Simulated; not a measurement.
# ESR parameters of CsVI3

Aim: the g tensor that the resonance of CsVI3 should show and the anisotropy of its spins, with the hyperfine coupling at the magnetic ion.

Calculated with an electronic-structure code; DFT, PBE+U, plane-wave PAW, PAW set soft_2, collinear spin, scalar-relativistic.

## (1) The structure

The structure is hexagonal, space group P6_3/mmc (No. 194). Conventional cell: a = 8.124 Å, b = 8.124 Å, c = 6.774 Å, α = 90.00°, β = 90.00°, γ = 120.00°. Nearest to Cs lie 12 I at 4.06 to 4.10 Å. Nearest to I lie 2 V at 2.92 Å and 4 Cs at 4.06 to 4.10 Å. V has 6 I at 2.92 Å nearest. Farther neighbours and most contacts between anions are not listed.

The structure is an entry of the Crystallography Open Database.

The 2 V moments of the cell that is run start parallel. In a paramagnet exchange averages the ions' tensors into one line, which the cell's tensor stands for; it tells nothing where the spins pair up instead.

## (2) Spin density and spin-orbit coupling

One collinear run gives the spin density, also at the nuclei; a second pass then couples the two spin channels by spin-orbit coupling for several directions of the moment, which gives orbital moments and direction energies. U = 3 eV on V is meant to offset the tendency of semilocal functionals to spread the spin.

The input, input.yaml:

```yaml
crystal:
  lattice:
    - [8.124, 0.0, 0.0]
    - [-4.062, 7.0355903803, 0.0]
    - [0.0, 0.0, 6.774]
  atoms:
    - { symbol: Cs, position: [0.6666666667, 0.3333333333, 0.75] }
    - { symbol: Cs, position: [0.3333333333, 0.6666666667, 0.25] }
    - { symbol: I, position: [0.831, 0.662, 0.25] }
    - { symbol: I, position: [0.662, 0.831, 0.75] }
    - { symbol: I, position: [0.831, 0.169, 0.25] }
    - { symbol: I, position: [0.169, 0.338, 0.75] }
    - { symbol: I, position: [0.338, 0.169, 0.25] }
    - { symbol: I, position: [0.169, 0.831, 0.75] }
    - { symbol: V, position: [0.0, 0.0, 0.5], spin: 3.0 }
    - { symbol: V, position: [0.0, 0.0, 0.0], spin: 3.0 }
magnetization:
  spin_polarized: true
kpoints:
  mp_grid: { grid: [3, 3, 3] }
scf:
  lower_state_search: "off"
  occupations: { method: fermi_dirac, width: 0.01 }
hamiltonian:
  xc: pbe
  hubbard: [{ species: V, l: d, u_eff: 3 }]
output:
  efg:
    contact_densities: true
    quadrupole_moments_barn: { Cs: -0.00343, I: -0.68822, V: -0.052 }
  forces: true
  eigenstates:
    nscf_kmesh: { grid: [3, 3, 3] }
    top_band: c141
    magnetocrystalline_anisotropy:
      directions:
# [... lines on directions and stored grids left out ...]
```

Started as:

```bash
$ dft run input.yaml --threads 2 --pin off --max-ram 5120MiB --backend cpu --events-out ev --progress --plain --runs-dir out
```

Numbers of over 12 decimals in the logs are rounded to 6 here.

Output:

```text
[...]
I, Cs: output.efg is read without spin–orbit coupling, which moves field gradients at and beside such atoms by some per cent and up to a factor of two; PAW files take it under magnetization.noncollinear and magnetization.spin_orbit
Engine: dft, aarch64-unknown-linux-gnu
Pseudopotentials: kind: paw
Pseudopotential: Cs, paw, valence charge 9, recommended cutoff 420 eV (normal), Cs.paw
Pseudopotential: I, paw, valence charge 17, recommended cutoff 420 eV (normal), I.paw
Pseudopotential: V, paw, valence charge 13, recommended cutoff 420 eV (normal), V.paw
Functional definition: PBE
  parameter kappa = 0.804
  parameter beta = 0.066725
  exchange = pbe_x(kappa = kappa, mu = beta*pi^2/3)
  correlation = pbe_c(beta = beta)
Crystal: 10 atoms, lattice volume = 387.182 Å³
Basis set: ecut = 420 eV, 7613 PW (Γ), exchange–correlation on 120×120×96 points (8 copies of the dense FFT grid, shifted against one another)
Bands: 92, of which v1, the nominal top of the filled ones, is band 73 counted from 1 (72 counted from 0)
Symmetry: 24 space group operations
Space group: P63/mmc (ITA 194), of the structure as read, at distance tolerance 7.3e-5 Å
Magnetic group: BNS 194.263 (UNI 1493), of the structure as read, at distance tolerance 7.3e-5 Å
k-points: 6 of 27
Non-local potential: Cs, projectors of the file, l = 0: 3, l = 1: 2, l = 2: 2, l = 3: 2
Non-local potential: I, projectors of the file, l = 0: 2, l = 1: 2, l = 2: 2, l = 3: 2
Non-local potential: V, projectors of the file, l = 0: 3, l = 1: 2, l = 2: 3, l = 3: 1
PAW form: soft (Blöchl's): semilocal exchange-correlation on the pseudo side does not see the compensation charge
PAW one-centre angular grid: Cs, 194 points (default); XC on 64 Gauss nodes
PAW one-centre angular grid: I, 590 points (default); XC on 64 Gauss nodes
PAW one-centre angular grid: V, 590 points (default); XC on 64 Gauss nodes
Initial density: superposition of atomic densities (chi_scale 0.1, normalization cell, long waves kept (reshape's long-wave potential 0.00 eV rms))
Starting moments: Σ|m| = 6 μB on 2 of 10 sites
Initial wavefunctions: pseudopotential atomic-orbital guess
Functional: x = pbe(κ = 0.804, μ = 0.219515), c = pbe(β = 0.066725)
SCF iter   1: F=—  HF=-62264.950425 eV  |F-HF|=—  |Δ(HF+E_count)|=         —  Δρ=9.80e-2 (↑9.80e-2 ↓4.86e-2)  dr2=1.59e2  dr2_m=2.47e0  M=7.426 μB ∫|m|=8.166 μB  β_m=0.30  ethr=3.10e-3  ⟨swp⟩=8.3  Hψ=4700  notcnv=0  defer=8
preconditioner: auto → Kerker (q_TF=auto, 2.319 Å⁻¹)  [metal: Δε(μ)=0.007 eV  Ē_g=8.568 eV  σ=0.010 eV  W_gap=0.17  n_scr=70 (ndim 8)  ℏωp=15.3 eV  f_vac=0.028  D(μ)=37.03/eV (n_scr^D=464)]
spin=Collinear: Kerker preconditioning applied to the charge; magnetization (m = ρ↑ − ρ↓) channel mixes plain (no charge-response kernel on spin).
SCF iter   2: F=—  HF=-62250.417024 eV  |F-HF|=—  |Δ(HF+E_count)|=    1.45e1  Δρ=2.28e-2 (↑2.28e-2 ↓1.04e-2)  dr2=6.19e0  dr2_m=3.04e-1  M=6.000 μB ∫|m|=7.564 μB  β_m=0.30  ethr=3.10e-3  ⟨swp⟩=4.8  Hψ=2654  notcnv=0  defer=121
Mixer restart at iter 2: flushing history
preconditioner: auto → Resta (q_TF=auto, 2.319 Å⁻¹)  ε∞=3.7  [insulator: Δε(μ)=0.273 eV  Ē_g=9.352 eV  σ=0.010 eV  W_gap=1.00  n_scr=70 (ndim 8)  ℏωp=15.3 eV  f_vac=0.024  D(μ)=0.00/eV (n_scr^D=0)  ε∞_Penn≈3.7]
spin=Collinear: Resta preconditioning applied to the charge; magnetization (m = ρ↑ − ρ↓) channel mixes plain (no charge-response kernel on spin).
spin-set hold released at iteration 2 (the charge has settled, or the pull on large starting moments outlasts its swing): the magnetisation degrees of freedom join the quasi-Newton model from the next iteration; the mixer history was flushed
SCF iter   3: F=—  HF=-62249.885155 eV  |F-HF|=—  |Δ(HF+E_count)|=   5.32e-1  Δρ=1.85e-2 (↑1.85e-2 ↓6.84e-3)  dr2=2.23e0  dr2_m=2.34e-1  M=6.000 μB ∫|m|=7.195 μB  β_m=0.63  ethr=3.10e-3  ⟨swp⟩=2.9  Hψ=1424  notcnv=0  defer=136
SCF iter   4: F=—  HF=-62250.696692 eV  |F-HF|=—  |Δ(HF+E_count)|=   8.12e-1  Δρ=7.48e-3 (↑7.48e-3 ↓3.00e-3)  dr2=4.72e-1  dr2_m=2.69e-2  M=6.000 μB ∫|m|=6.898 μB  β_m=0.60  ethr=1.53e-3  ⟨swp⟩=4.8  Hψ=2700  notcnv=0  defer=132
SCF iter   5: F=—  HF=-62250.651868 eV  |F-HF|=—  |Δ(HF+E_count)|=   4.48e-2  Δρ=3.80e-3 (↑3.80e-3 ↓1.11e-3)  dr2=1.39e-1  dr2_m=1.07e-2  M=6.000 μB ∫|m|=6.633 μB  β_m=0.64  ethr=3.23e-4  ⟨swp⟩=4.6  Hψ=2250  notcnv=0  defer=147
SCF iter   6: F=—  HF=-62250.653728 eV  |F-HF|=—  |Δ(HF+E_count)|=   1.86e-3  Δρ=1.62e-3 (↑1.62e-3 ↓5.91e-4)  dr2=2.62e-2  dr2_m=2.26e-3  M=6.000 μB ∫|m|=6.596 μB  β_m=0.82  ethr=9.52e-5  ⟨swp⟩=3.2  Hψ=1404  notcnv=0  defer=147
SCF iter   7: F=—  HF=-62250.658163 eV  |F-HF|=—  |Δ(HF+E_count)|=   4.43e-3  Δρ=3.38e-4 (↑3.38e-4 ↓2.23e-4)  dr2=9.12e-4  dr2_m=1.39e-4  M=6.000 μB ∫|m|=6.549 μB  β_m=0.82  ethr=1.79e-5  ⟨swp⟩=4.2  Hψ=1835  notcnv=0  defer=146
SCF iter   8: F=—  HF=-62250.658875 eV  |F-HF|=—  |Δ(HF+E_count)|=   7.12e-4  Δρ=5.16e-5 (↑5.16e-5 ↓4.96e-5)  dr2=3.46e-5  dr2_m=2.88e-6  M=6.000 μB ∫|m|=6.528 μB  β_m=0.91  ethr=6.25e-7  ⟨swp⟩=3.3  Hψ=2029  notcnv=0  defer=146
SCF iter   9: F=—  HF=-62250.659101 eV  |F-HF|=—  |Δ(HF+E_count)|=   2.27e-4  Δρ=2.53e-5 (↑2.53e-5 ↓1.06e-5)  dr2=4.46e-6  dr2_m=4.68e-7  M=6.000 μB ∫|m|=6.524 μB  β_m=0.96  ethr=2.37e-8  ⟨swp⟩=2.3  Hψ=1949  notcnv=0  defer=146
SCF iter  10: F=—  HF=-62250.659106 eV  |F-HF|=—  |Δ(HF+E_count)|=   5.12e-6  Δρ=1.03e-5 (↑1.03e-5 ↓3.59e-6)  dr2=3.47e-7  dr2_m=1.01e-7  M=6.000 μB ∫|m|=6.524 μB  β_m=0.98  ethr=3.06e-9  ⟨swp⟩=2.4  Hψ=1820  notcnv=0  defer=146
SCF iter  11: F=-62250.659107 eV  HF=-62250.659107 eV  |F-HF|=1.10e-8  |Δ(HF+E_count)|=   9.49e-7  Δρ=3.28e-6 (↑3.28e-6 ↓1.31e-6)  dr2=5.84e-8  dr2_m=9.56e-9  M=6.000 μB ∫|m|=6.524 μB  ethr=6.85e-11  ⟨swp⟩=22.6  Hψ=10487  notcnv=0
SCF 1 converged in 11 iterations: F = -62250.659107 eV  dr2 = 5.84e-8
  greatest PAW one-centre occupation: 0.999 electrons in one spin orbital (limit 2), on the V atom at site 9 (counted from 0), in its partial waves of l = 0
NSCF: frozen V_eff on 6 k-points
Magnetocrystalline anisotropy: 0 of 6 k-points coupled
Magnetocrystalline anisotropy: 6 of 6 k-points coupled
SCF converged after 11 iterations
Magnetization: 6.0000 μB (76.0000 up, 70.0000 down)
Absolute magnetization: 6.5253 μB (∫|ρ↑−ρ↓|, with the PAW one-centre terms)
Spin contamination: 0.0547 ħ² per cell (⟨S²⟩ above its minimum at these occupations)
Per-site moments (μB) at R_I (Å): [(0.000240059, 1.675630), (0.000240059, 1.675630), (-0.023944, 1.204257), (-0.023944, 1.204257), (-0.023944, 1.204257), (-0.023944, 1.204257), (-0.023944, 1.204257), (-0.023944, 1.204257), (2.735060, 1.204257), (2.735060, 1.204257)]
Free energy (F): -62250.659107 eV
Harris-Foulkes:  -62250.659107 eV  (|F-HF|=1.10e-8)
Internal energy: -62250.659107 eV  (E = F + TS)
E sigma→0 (E₀):  -62250.659107 eV
Fermi energy:    6.769860 eV
[...]
--- Forces (eV/Å), atoms counted from 1 ---
  atom   1  Cs     0.00000000     0.00000000    -0.00000000
  atom   2  Cs     0.00000000     0.00000000     0.00000000
  atom   3  I      0.00000000     0.33752447     0.00000000
  atom   4  I      0.29230477     0.16876224    -0.00000000
  atom   5  I      0.29230477    -0.16876224    -0.00000000
  atom   6  I     -0.00000000    -0.33752447    -0.00000000
  atom   7  I     -0.29230477    -0.16876224     0.00000000
  atom   8  I     -0.29230477     0.16876224     0.00000000
  atom   9  V      0.00000000     0.00000000    -0.00000000
  atom  10  V      0.00000000    -0.00000000     0.00000000
  max |Σ_I F_I| component: 2.22e-16 eV/Å
--- PAW observables at the nuclei: V_zz in 10²¹ V/m², potentials from the cell's mean, atoms counted from 1 ---
[...]
atom   4  I  V_zz =   -21.724600   η = 0.7799   by run symmetry: allowed   C_q = +361.5209 MHz
            electrostatic potential = -8887.663433 V   contact ρ = 1603922.824742 e/Å³   contact ρ_s (e/Å³): all electrons +0.165628, valence +0.183007
  atom   5  I  V_zz =   -21.724600   η = 0.7799   by run symmetry: allowed   C_q = +361.5209 MHz
            electrostatic potential = -8887.663433 V   contact ρ = 1603922.824742 e/Å³   contact ρ_s (e/Å³): all electrons +0.165628, valence +0.183007
[...]
atom   7  I  V_zz =   -21.724600   η = 0.7799   by run symmetry: allowed   C_q = +361.5209 MHz
            electrostatic potential = -8887.663433 V   contact ρ = 1603922.824742 e/Å³   contact ρ_s (e/Å³): all electrons +0.165628, valence +0.183007
  atom   8  I  V_zz =   -21.724600   η = 0.7799   by run symmetry: allowed   C_q = +361.5209 MHz
            electrostatic potential = -8887.663433 V   contact ρ = 1603922.824742 e/Å³   contact ρ_s (e/Å³): all electrons +0.165628, valence +0.183007
  atom   9  V  V_zz =    -0.550463   η = 0.0000   by run symmetry: allowed   C_q = +0.6921 MHz
            electrostatic potential = -2688.436181 V   contact ρ = 65989.689587 e/Å³   contact ρ_s (e/Å³): all electrons -1.848014, valence +2.425175
  atom  10  V  V_zz =    -0.550463   η = 0.0000   by run symmetry: allowed   C_q = +0.6921 MHz
            electrostatic potential = -2688.436181 V   contact ρ = 65989.689587 e/Å³   contact ρ_s (e/Å³): all electrons -1.848014, valence +2.425175
--- Band table (eV; the first three rows and the last of 12) ---
[...]
Occupation matrices written to <dir>
```

Wall time 5.2 min (2 threads of Arm Neoverse V1, shared host); peak memory 1.6 GiB; 10 min of CPU time.

The cell carries 6.00 μB, S = 3/2 on each ion. V (atom 9) has 6 I at 2.92 Å round it and 2.74 μB in its sphere.

From the anisotropy table, summed over the spheres:

```tsv
direction	energy (meV)	orbital moment (μB)	on atom 9 (μB)
[1 0 0]	0.0000	0.0336	0.0260
[0 1 0]	0.0000	0.0336	0.0260
[0 0 1]	-0.4743	0.0149	0.0169
[1 1 0]	0.0000	0.0336	0.0260
[1 0 1]	-0.2372	0.0242	0.0215
[0 1 1]	-0.2372	0.0242	0.0215
[1 1 1]	-0.1581	0.0273	0.0230
```

With g(n) = 2.0023 + L(n)/S, L and S summed over the cell's ions (S = 3), fitted to a symmetric tensor and averaged over the point group, the principal values are:

```tsv
g	axis x	axis y	axis z
2.0073	0.00	0.00	1.00
2.0135	0.00	1.00	0.00
2.0135	1.00	0.00	0.00
```

One ion alone (atom 9, its own sphere) gives ⊥ 2.020, ∥ 2.014. The cell's tensor adds the ligands' share.

The direction energies per ion, fitted to a tensor and divided by S(S − 1/2), give D = -1.28 cm⁻¹ (-38.2 GHz).

Isotropic hyperfine couplings from the spin density at the nuclei:

```tsv
atom	nucleus	atoms with this value	A_iso (MHz)
9	⁵¹V	2	-107.3
3	¹²⁷I	6	7.4
1	¹³³Cs	2	1.9
```

The ion's own value rests on core polarisation and comes out too small in this program at this level.

## (3) Cost against result

No level is known beforehand to be right for these quantities, so the functional, U and numerical settings are varied. All functionals run on PAW datasets made for PBE.

Times are on 2 threads of Arm Neoverse V1, shared host.

```tsv
run	mesh	time	moment (μB)	g₁	g₂	g₃	D (MHz)	A_iso ⁵¹V (MHz)	A_iso ¹²⁷I (MHz)
PBE+U V 3 eV	3×3×3	5.2 min	3.00	2.0073	2.0135	2.0135	-38228	-107.3	7.4
PBE	3×3×3	5.1 min	3.00	2.0155	2.0243	2.0243	-74617	-108.1	10.9
PBE+U V 4 eV	3×3×3	5.1 min	3.00	2.0034	2.0094	2.0094	-32179	-105.7	6.8
PBE+U V 3 eV, smearing 0.05 eV	3×3×3	5 min	3.00	2.0073	2.0135	2.0135	-38231	-107.3	7.4
PBEsol+U V 3 eV	3×3×3	5 min	3.00	2.0093	2.0164	2.0164	-45248	-110.4	1.1
```

## (4) What came out

* spin: S = 3/2 on V (as for V²⁺ d³), 6 I at 2.92 Å
* g: ⊥ 2.0135, ∥ 2.0073
* D: -1.28 cm⁻¹ (-38.2 GHz)
* A_iso on V, atom 9: -107.3 MHz (⁵¹V)
* A_iso on I, atom 3: 7.4 MHz (¹²⁷I), unsettled: 1.1 to 10.9 over the runs
* A_iso on Cs, atom 1: 1.9 MHz (¹³³Cs), unsettled: 1.5 to 3.5 over the runs

**Reading.** As a paramagnet of local spins, CsVI3 has S = 3/2 on each ion and g = ⊥ 2.0135, ∥ 2.0073, with D = -1.28 cm⁻¹ (-38.2 GHz) (PBE+U V 3 eV); the run puts the contact coupling on V at -107 MHz. The shift isn't negative as a less than half-filled shell alone would make it; the ligands' spin-orbit coupling offsets the ion's. D < 0: the spin prefers the main axis. The mean g shift is +0.019 at U = 0 eV, +0.009 at U = 3 eV and +0.005 at U = 4 eV. The run with smearing 0.05 eV moves g by less than 0.0001. Over the levels the principal g values move by up to 0.0149. The ion's own sphere gives a mean shift of +0.015 against +0.009 for the cell: the other atoms hold an orbital moment of opposite sign that cancels part of the ion's. Over the levels whose D holds up it spans -2.49 cm⁻¹ (-74.6 GHz) to -1.07 cm⁻¹ (-32.2 GHz). Orbital moments are counted in the atomic spheres alone. The contact coupling of a d ion comes from core polarisation, which the runs underestimate, at times by more than half, by the functional and perhaps by the program's treatment of the core; the orbital part of the hyperfine coupling isn't included. Contact couplings are scalar-relativistic, without spin-orbit terms, which matters on the heavy nuclei. The parallel pattern is a device, not a claim about the crystal's order. In it the couplings also hold the fields sent by neighbouring ions, which cancel in part in other patterns, so they aren't those of a dilute ion. In a concentrated magnet the direction energies also hold anisotropic exchange.

[Logs are printed without paths, hosts, clocks, repeated set-up lines and the standing remarks that a program may print on its own settings, such as how far it seeks lower states.]

[Hosts, paths, dates, database ids (printed as entryN), source tags and the programs' standing remarks are cut or masked in the printed files.]

[A later check with an all-electron program, on Mn²⁺ in one crystal, gave about the same coupling, so for Mn the shortfall against experiment is probably not the program's treatment of the core; other ions were not checked so.]
